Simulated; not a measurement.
# Bands by layer and vacuum level of the (211) face of fcc Ca (16-atom slab), part 2 of 3

Wanted: the bands by layer, the work function or ionisation potential, and valence spectra of the (211) face of fcc Ca (16-atom slab).

DFT, PBE, plane-wave PAW, default files, scalar-relativistic (the session's first sound run).

So far, work function, upper face (eV): step 3 (relaxing the atoms) 2.77.

## Step 4: Layer-resolved bands, DOS and potential

The main run: bands along the zone's path, each state's share in the top and middle regions, the DOS and the planar potential.

Input file input.yaml:

```yaml
crystal:
  lattice:
    - [3.951595536, 0.0, 0.0]
    - [-7.903191072, 9.679392733, 0.0]
    - [0.0, 0.0, 31.1109105982]
  atoms:
    - { symbol: Ca, position: [0.0452590289, 0.0226295145, 0.7665014308] }
    - { symbol: Ca, position: [0.8847619542, 0.6923809771, 0.7334728336] }
    - { symbol: Ca, position: [0.7080544534, 0.3540272267, 0.6985662484] }
    - { symbol: Ca, position: [0.5405141134, 0.0202570567, 0.6628566245] }
    - { symbol: Ca, position: [0.3730715369, 0.6865357684, 0.6273772852] }
    - { symbol: Ca, position: [0.2083333337, 0.3541666668, 0.591666183] }
    - { symbol: Ca, position: [0.0416666667, 0.0208333333, 0.55499971] }
    - { symbol: Ca, position: [0.8749999997, 0.6874999998, 0.518333237] }
    - { symbol: Ca, position: [0.7083333337, 0.3541666668, 0.481666763] }
    - { symbol: Ca, position: [0.5416666667, 0.0208333333, 0.44500029] }
    - { symbol: Ca, position: [0.3749999997, 0.6874999998, 0.408333817] }
    - { symbol: Ca, position: [0.2102617965, 0.3551308982, 0.3726227148] }
    - { symbol: Ca, position: [0.04281922, 0.02140961, 0.3371433755] }
    - { symbol: Ca, position: [0.8752788799, 0.68763944, 0.3014337516] }
    - { symbol: Ca, position: [0.6985713791, 0.3492856896, 0.2665271664] }
    - { symbol: Ca, position: [0.5380743044, 0.0190371522, 0.2334985692] }
kpoints:
  mp_grid: { grid: [12, 12, 1] }
scf:
  occupations: { method: fermi_dirac, width: 0.05 }
  n_extra_bands: 38
hamiltonian:
  xc: pbe
  pseudopotentials: { kind: paw }
output:
  forces: true
  write_potential: true
  volumetric_format: []
  dos:
    projected: true
    de: 0.05
    e_range: [-30, 12]
    method: { smearing: { sigma: 0.15, scheme: gaussian } }
  eigenstates:
    kpoints:
      - [0.5, 0.0, 0.0]
      - [0.45, 0.0, 0.0]
      - [0.4, 0.0, 0.0]
      - [0.35, 0.0, 0.0]
      - [0.3, 0.0, 0.0]
      - [0.25, 0.0, 0.0]
      # [... 27 more points ...]
      - [0.375, -0.375, 0.0]
      - [0.4375, -0.4375, 0.0]
    e_range: [-8.0, 4.0]
    unfold:
      supercell_matrix: [[1, 0, 0], [0, 1, 0], [0, 0, 1]]
      layers:
        axis: 3
        edges: [0.104926, 0.319289, 0.414208, 0.585792, 0.68071, 0.895073]
```

Run with:

```console
$ dft run input.yaml --threads 4 --pin off --max-ram 14336MiB --backend cpu --events-out ev --progress --plain --runs-dir out
```

Numbers of over 12 decimals in the logs are rounded to 6 here.

The log of the run:

```text
[...]
Crystal: 16 atoms, lattice volume = 1189.963 Å³
Basis set: ecut = 420 eV, 23271 PW (Γ), exchange–correlation on 54×180×432 points (8 copies of the dense FFT grid, shifted against one another)
Bands: 118, of which v1, the nominal top of the filled ones, is band 80 counted from 1 (79 counted from 0)
Symmetry: 4 space group operations
[...]
k-points: 49 of 144
[...]
SCF iter   1: F=—  HF=-29067.491617 eV  |F-HF|=—  |Δ(HF+E_count)|=         —  Δρ=2.60e-3  dr2=5.61e0  ethr=1.77e-3  ⟨swp⟩=12.8  Hψ=36234  notcnv=0  defer=240
[...]
SCF iter   9: F=-29067.374403 eV  HF=-29067.374403 eV  |F-HF|=1.72e-8  |Δ(HF+E_count)|=   5.85e-9  Δρ=5.83e-7  dr2=2.94e-8  ethr=6.25e-11  ⟨swp⟩=7.6  Hψ=33153  notcnv=0
SCF 1 converged in 9 iterations: F = -29067.374403 eV  dr2 = 2.94e-8
[...]
SCF converged after 9 iterations
Free energy (F): -29067.374403 eV
[...]
Internal energy: -29067.190093 eV  (E = F + TS)
E sigma→0 (E₀):  -29067.282248 eV
Entropy (-TS):   -0.184311 eV (-11.519 meV/atom)
Fermi energy:    1.707443 eV
[...]
--- Forces (eV/Å), atoms counted from 1 ---
  atom   1  Ca     0.00000000    -0.00504165     0.00346344
  atom   2  Ca     0.00000000     0.00198554    -0.00234398
  atom   3  Ca     0.00000000    -0.00713558    -0.00439215
  atom   4  Ca     0.00000000     0.00903755    -0.00697925
  atom   5  Ca     0.00000000    -0.00410270    -0.00387489
  atom   6  Ca     0.00000000     0.00836182    -0.07676719
  atom   7  Ca     0.00000000     0.00572554    -0.04599373
  atom   8  Ca     0.00000000    -0.00650674    -0.01676354
  atom   9  Ca     0.00000000     0.00650674     0.01676354
  atom  10  Ca     0.00000000    -0.00572554     0.04599373
  atom  11  Ca     0.00000000    -0.00836182     0.07676719
  atom  12  Ca     0.00000000     0.00410270     0.00387489
  atom  13  Ca     0.00000000    -0.00903755     0.00697925
  atom  14  Ca     0.00000000     0.00713558     0.00439215
  atom  15  Ca     0.00000000    -0.00198554     0.00234398
  atom  16  Ca     0.00000000     0.00504165    -0.00346344
  max |Σ_I F_I| component: 3.04e-18 eV/Å
--- Band table (eV; the first three rows and the last of 49) ---
  k-point 0: bands = [... 76 lower, 0.7080, 0.8183, 1.0355, 1.1414, 1.7043, 1.7887, 2.0891, 2.0953, ... 34 higher]
  k-point 1: bands = [... 76 lower, 0.6753, 0.8906, 1.0089, 1.2025, 1.7008, 1.7935, 2.0596, 2.1275, ... 34 higher]
  k-point 2: bands = [... 76 lower, 0.6725, 0.8559, 1.1377, 1.2873, 1.6891, 1.8119, 2.0344, 2.1235, ... 34 higher]
  k-point 48: bands = [... 76 lower, 1.5333, 1.5333, 1.6390, 1.6390, 1.8566, 1.8566, 1.9685, 1.9685, ... 34 higher]
```

Wall time 5 min (4 threads of Arm Neoverse V2, shared host); peak memory 6.1 GiB; 20 min of CPU time.

Numbers from this step:

- free energy: -29067.3744 eV
- energy at zero smearing: -29067.2822 eV
- smearing term TS: 0.1843 eV
- Fermi energy: 1.707 eV
- share of occupied states in no projected shell: 0.0625 of the occupied states in the window
- DOS at the Fermi level: 22.08 states/eV/cell
- work function, upper face: 2.775 eV
- work function, lower face: 2.775 eV

A(k,E), total over k along the path and E. Zero: Fermi level.

Values in eV⁻¹, 12 rows by 16 columns, each cell a mean:
```
13.6 13.1 15.3 15.0 13.8 13.5 11.9 12.5 14.9 15.9 15.3 14.3 13.8 15.9 14.0 11.3
19.2 20.2 16.5 14.4 14.6 12.2 18.5 20.8 19.8 18.0 13.9 13.7 14.8 16.0 19.9 21.8
14.9 12.3  9.7  6.0  4.3  7.8 10.3 12.8 10.1  8.1  9.4  6.2  4.2  5.6 10.5 11.3
 7.4  4.8  4.1  5.5  5.6  5.2  9.4  7.7  7.3  5.8  4.7  5.4  5.7  5.9  4.6  9.2
 3.2  4.1  3.6  4.6  5.9  3.7  2.3  3.6  3.3  3.9  3.3  4.4  6.1  4.8  4.6  3.2
 0.4  2.7  4.9  4.1  3.7  3.9  1.3  0.8  2.7  3.6  4.1  4.1  3.5  3.6  2.9  0.5
 0.1  0.2  1.3  2.7  2.4  3.8  1.5  0.1  0.4  1.5  3.1  3.0  2.4  2.5  0.6  0.1
 0.1  0.1  0.1  0.6  1.3  0.7  0.2  0.1  0.1  0.1  0.2  0.8  1.3  0.4  0.1  0.1
 0.1  0.1  0.1  0.1  0.1  0.1  0.1  0.1  0.1  0.1  0.1  0.1  0.1  0.1  0.1  0.1
 0.0  0.0  0.0  0.1  0.1  0.1  0.0  0.0  0.0  0.0  0.1  0.1  0.1  0.1  0.0  0.0
 0.0  0.0  0.0  0.0  0.0  0.0  0.0  0.0  0.0  0.0  0.0  0.0  0.0  0.0  0.0  0.0
 0.0  0.0  0.0  0.0  0.0  0.0  0.0  0.0  0.0  0.0  0.0  0.0  0.0  0.0  0.0  0.0
```
Columns: k along the path (Å⁻¹) from 0 to 3.47 (not evenly spaced); rows upwards: E (eV) from -7.7 to 1.82.

A(k,E), top over k along the path and E. Zero: Fermi level.

Values in eV⁻¹, 12 rows by 16 columns, each cell a mean:
```
2.98 3.26 3.57 3.51 3.42 3.25 2.88 3.04 3.54 3.66 3.54 3.41 3.43 3.63 3.41 2.86
4.18 4.21 3.83 3.39 3.34 3.04 3.98 4.31 4.12 3.92 3.38 3.28 3.37 3.59 4.14 4.46
2.86 2.36 1.81 1.32 1.00 1.68 2.16 2.58 2.19 1.70 1.88 1.36 0.97 1.25 2.08 2.31
1.36 0.97 0.80 1.09 1.19 0.99 1.64 1.38 1.31 1.08 0.84 1.07 1.21 1.22 0.92 1.68
0.48 0.83 0.83 0.94 1.18 0.76 0.41 0.60 0.65 0.82 0.75 0.89 1.20 0.95 0.94 0.49
0.06 0.39 0.89 0.79 0.64 0.85 0.30 0.11 0.45 0.70 0.92 0.83 0.61 0.69 0.47 0.07
0.02 0.04 0.18 0.50 0.55 0.67 0.24 0.03 0.06 0.19 0.42 0.55 0.55 0.43 0.08 0.02
0.02 0.02 0.03 0.08 0.15 0.09 0.03 0.02 0.02 0.02 0.03 0.09 0.15 0.06 0.02 0.02
0.01 0.01 0.01 0.02 0.02 0.02 0.01 0.01 0.01 0.01 0.02 0.02 0.02 0.02 0.01 0.01
0.01 0.01 0.01 0.01 0.01 0.01 0.01 0.01 0.01 0.01 0.01 0.01 0.01 0.01 0.01 0.01
0.01 0.01 0.01 0.01 0.01 0.01 0.01 0.01 0.01 0.01 0.01 0.01 0.01 0.01 0.01 0.01
0.00 0.01 0.01 0.01 0.01 0.01 0.01 0.00 0.01 0.01 0.01 0.01 0.01 0.01 0.01 0.00
```
Columns: k along the path (Å⁻¹) from 0 to 3.47 (not evenly spaced); rows upwards: E (eV) from -7.7 to 1.82.

A(k,E), middle over k along the path and E. Zero: Fermi level.

Ten even steps from '0' (0.01 eV⁻¹) to '9' (7.33 eV⁻¹), each cell a mean:
```
543345544444233334555444564332
555665554544555787655554566544
789765566434999997654456667899
655644322333655444433322234666
555443211134454332343211122454
543122111111234322221111122232
231111222222532222112222222125
211111222211222221101222221122
011111122110011111111122211110
001111112110001001111112212100
000122111111000110111110010000
000001000111000001121110001000
000000100011000000000100110000
000000000000000000000000000000
000000000000000000000000000000
000000000000000000000000000000
000000000000000000000000000000
000000000000000000000000000000
000000000000000000000000000000
000000000000000000000000000000
000000000000000000000000000000
000000000000000000000000000000
```
Columns: k along the path (Å⁻¹) from 0 to 3.47 (not evenly spaced); rows upwards: E (eV) from -7.7 to 1.82.

Peaks of A(k,E) at the labelled points: for each region the eleven nearest the zero at most, each over 6 % of that point's highest, and the highest may be left out; weight and spread sum the levels within three half widths or 0.3 eV, so near peaks share levels. Peaks of the spectral function, the first 40 of 160 rows:

```
point  weight on  E (eV)  A (1/eV)  weight near the peak  rms spread of levels (eV)
(½,0)      total   -1.48     9.754                     4                      0.095
(½,0)      total    -1.3     10.09                     4                      0.095
(½,0)      total   -0.94      9.74                     2                          0
(½,0)      total   -0.42     24.45                    10                      0.088
(½,0)      total    0.06     16.19                     6                      0.112
(½,0)      total    0.38     17.19                    12                      0.184
(½,0)      total    0.58     25.52                    12                      0.151
(½,0)      total    0.82      21.2                    12                      0.161
(½,0)      total    1.24     13.36                     6                      0.151
(½,0)      total     1.4     13.94                     8                      0.151
(½,0)      total     1.6     21.06                    10                      0.164
(½,0)        top   -1.46     1.002                 0.554                      0.085
(½,0)        top    -1.3     1.858                 0.554                      0.085
(½,0)        top   -0.94     2.254                 0.488                          0
(½,0)        top    -0.3     3.695                 2.043                      0.176
(½,0)        top    0.06      3.35                 1.352                      0.115
(½,0)        top    0.28     3.751                 2.386                      0.199
(½,0)        top    0.38     3.687                 2.733                      0.185
(½,0)        top    0.58     5.894                 3.052                      0.155
(½,0)        top    0.82     5.649                 2.684                      0.146
(½,0)        top    1.24     2.443                 1.072                      0.152
(½,0)        top     1.4     2.868                  1.49                      0.147
(½,0)     middle   -1.48      3.94                 1.138                      0.075
(½,0)     middle   -0.94     3.256                 0.698                          0
(½,0)     middle   -0.42     7.823                 3.014                      0.082
(½,0)     middle    0.02     4.456                 2.004                      0.179
(½,0)     middle    0.38     4.506                 3.106                      0.179
(½,0)     middle    0.56     7.049                 3.343                      0.164
(½,0)     middle    0.76     5.263                 4.007                      0.185
(½,0)     middle     0.9     6.306                 2.382                      0.101
(½,0)     middle    1.24     3.961                 1.797                      0.151
(½,0)     middle     1.4     3.996                 2.347                       0.15
(½,0)     middle     1.6     5.945                 2.452                      0.129
    Γ      total   -1.22     5.794                     4                      0.214
    Γ      total   -0.98     6.861                     3                      0.136
    Γ      total    -0.9     6.891                     3                      0.136
    Γ      total   -0.66     6.834                     3                      0.134
    Γ      total    0.06      7.69                     2                      0.042
    Γ      total     0.4      11.7                     5                      0.101
    Γ      total     0.6     15.96                    11                      0.174
```

The DOS has structure finer than the step of the table below, so its rows give means over 1 eV, whole bins alone (the curve runs from -25.7 to 1.77 eV). Peaks (eV: height): total -23.0: 193, 0.7: 43.1; Ca 3d* 0.7: 42.1; Ca 4s -0.9: 10.0; Ca 4p -1.9: 0.0620; Ca 3p -23.0: 193.

* holds the states left over by the projection beside any projected weight of its own. Table of DOS by E, zero at the Fermi level; means over each step; values in states/eV/cell:

```
E (eV)    total   Ca 3d*   Ca 4s    Ca 4p    Ca 3p
   -25        0        0       0        0        0
   -24     15.8        0  0.0206        0     15.8
   -23     80.2        0   0.130        0     80.0
   -22  0.00136        0       0        0  0.00136
   -21        0        0       0        0        0
   -20        0        0       0        0        0
   -19        0        0       0        0        0
   -18        0        0       0        0        0
   -17        0        0       0        0        0
   -16        0        0       0        0        0
   -15        0        0       0        0        0
   -14        0        0       0        0        0
   -13        0        0       0        0        0
   -12        0        0       0        0        0
   -11        0        0       0        0        0
   -10        0        0       0        0        0
    -9        0        0       0        0        0
    -8        0        0       0        0        0
    -7        0        0       0        0        0
    -6        0        0       0        0        0
    -5        0        0       0        0        0
    -4    0.784  0.00349   0.778  0.00276        0
    -3     4.13   0.0586    4.04   0.0319        0
    -2     7.20    0.398    6.74   0.0566        0
    -1     11.7     2.49    9.19   0.0419        0
     0     21.1     16.8    4.33  0.00882        0
     1     36.0     35.2   0.745  0.00334        0
```

Sums over each group's atoms; a table of it gives point samples, which can step over narrow peaks. The DOS of the group by E, zero at the Fermi level; 7 of 15 lines; values in states/eV:

```
E (eV)  other layers: Ca 4s  middle: Ca 4s  layer 1: Ca 4s  layer 2: Ca 4s  layer 3: Ca 4s  other layers: Ca 4p  middle: Ca 4p
   -25                    0              0               0               0               0                    0              0
   -24              0.00677         6.1e-5          6.9e-4         0.00119          8.1e-4                    0              0
   -23                0.123         0.0896         0.00517         0.00722          0.0105                    0              0
   -22                    0              0               0               0               0                    0              0
   -21                    0              0               0               0               0                    0              0
   -20                    0              0               0               0               0                    0              0
   -19                    0              0               0               0               0                    0              0
   -18                    0              0               0               0               0                    0              0
   -17                    0              0               0               0               0                    0              0
   -16                    0              0               0               0               0                    0              0
   -15                    0              0               0               0               0                    0              0
   -14                    0              0               0               0               0                    0              0
   -13                    0              0               0               0               0                    0              0
   -12                    0              0               0               0               0                    0              0
   -11                    0              0               0               0               0                    0              0
   -10                    0              0               0               0               0                    0              0
    -9                    0              0               0               0               0                    0              0
    -8                    0              0               0               0               0                    0              0
    -7                    0              0               0               0               0                    0              0
    -6                    0              0               0               0               0                    0              0
    -5                    0              0               0               0               0                    0              0
    -4                0.210          0.151         0.00605          0.0105          0.0154               4.4e-4         1.9e-4
    -3                 2.38           1.05           0.217           0.271           0.255               0.0199        0.00878
    -2                 3.70           1.74           0.451           0.427           0.453               0.0345         0.0160
    -1                 5.24           2.42           0.612           0.575           0.611               0.0235         0.0106
     0                 2.06          0.927           0.237           0.258           0.234              0.00380        0.00148
     1                0.370         0.0994           0.103          0.0558          0.0438              0.00206        0.00107
```

Simulated valence spectra by photon energy, shown to 13 eV, since a deeper line would dwarf them at some energies; the 100 % can be that line's tail at the edge; this run's widths, added to any smearing of the DOS itself: Gaussian 0.15 eV, Lorentzian 0.1 eV. The intensity by binding energy, zero at the Fermi level; values in % of the maximum within 13 eV:

| binding energy (eV) | 21.2 eV | 60 eV | 1486.7 eV | 2984.3 eV | 5414.7 eV |
| --- | --- | --- | --- | --- | --- |
| -1.0 | 0.729 | 0.747 | 1.20 | 1.07 | 1.01 |
| -0.5 | 2.22 | 2.25 | 2.54 | 2.24 | 2.14 |
| 0.0 | 69.1 | 69.0 | 38.0 | 29.2 | 27.0 |
| 0.5 | 51.4 | 52.7 | 90.9 | 87.3 | 86.3 |
| 1.0 | 24.6 | 26.3 | 96.7 | 97.4 | 97.5 |
| 1.5 | 11.5 | 13.1 | 83.4 | 85.5 | 85.9 |
| 2.0 | 5.59 | 6.93 | 68.2 | 70.4 | 70.9 |
| 2.5 | 3.06 | 4.16 | 55.3 | 57.3 | 57.8 |
| 3.0 | 1.75 | 2.54 | 41.6 | 43.2 | 43.6 |
| 3.5 | 0.933 | 1.36 | 26.0 | 27.1 | 27.3 |
| 4.0 | 0.255 | 0.332 | 5.54 | 5.67 | 5.67 |
| 4.5 | 0.106 | 0.129 | 1.16 | 1.06 | 0.996 |
| 5.0 | 0.0768 | 0.0951 | 0.803 | 0.687 | 0.614 |
| 5.5 | 0.0598 | 0.0760 | 0.666 | 0.538 | 0.459 |
| 6.0 | 0.0482 | 0.0636 | 0.599 | 0.460 | 0.377 |
| 6.5 | 0.0399 | 0.0549 | 0.566 | 0.417 | 0.328 |
| 7.0 | 0.0336 | 0.0487 | 0.552 | 0.392 | 0.298 |
| 7.5 | 0.0287 | 0.0442 | 0.551 | 0.380 | 0.279 |
| 8.0 | 0.0248 | 0.0409 | 0.559 | 0.376 | 0.269 |
| 8.5 | 0.0217 | 0.0384 | 0.575 | 0.379 | 0.264 |
| 9.0 | 0.0191 | 0.0367 | 0.597 | 0.388 | 0.264 |
| 9.5 | 0.0170 | 0.0356 | 0.626 | 0.401 | 0.268 |
| 10.0 | 0.0152 | 0.0350 | 0.661 | 0.418 | 0.275 |
| 10.5 | 0.0137 | 0.0349 | 0.703 | 0.440 | 0.285 |
| 11.0 | 0.0124 | 0.0352 | 0.752 | 0.467 | 0.299 |
| 11.5 | - | 0.0359 | 0.809 | 0.499 | 0.316 |
| 12.0 | - | 0.0370 | 0.875 | 0.536 | 0.337 |
| 12.5 | - | 0.0386 | 0.951 | 0.581 | 0.362 |

Maxima picked by a test of local sharpness, so broad peaks and shoulders can be missing; peaks within 0.45 eV of a curve's cut are left out. Valence peaks, by row:

| photon energy (eV) | binding energy (eV) | height (% of the maximum within 13 eV) | main shell | its share (%) |
| --- | --- | --- | --- | --- |
| 21.2 | 0.1 | 100 | Ca 3d* | 98.99 |
| 60 | 23.05 | 214.9 | Ca 3p | 99.96 |
| 60 | 0.1 | 100 | Ca 3d* | 98.16 |
| 1487 | 23.05 | 9644 | Ca 3p | 99.98 |
| 1487 | 0.85 | 100 | Ca 4s | 94.07 |
| 2984 | 23.05 | 5800 | Ca 3p | 99.96 |
| 2984 | 0.9 | 100 | Ca 4s | 98.4 |
| 5415 | 23.05 | 3494 | Ca 3p | 99.93 |
| 5415 | 0.9 | 100 | Ca 4s | 99.43 |

(Continued in part 3 of 3.)

[Logs are printed without paths, hosts, clocks, repeated set-up lines and the standing remarks that a program may print on its own settings, such as how far it seeks lower states.]

[Hosts, paths, dates, database ids (printed as entryN), source tags and the programs' standing remarks are cut or masked in the printed files.]

[Maps of the electrostatic potential energy from the program leave out the sawtooth potential of an applied field or a dipole correction, so their vacuum need not be flat; work functions include it.]
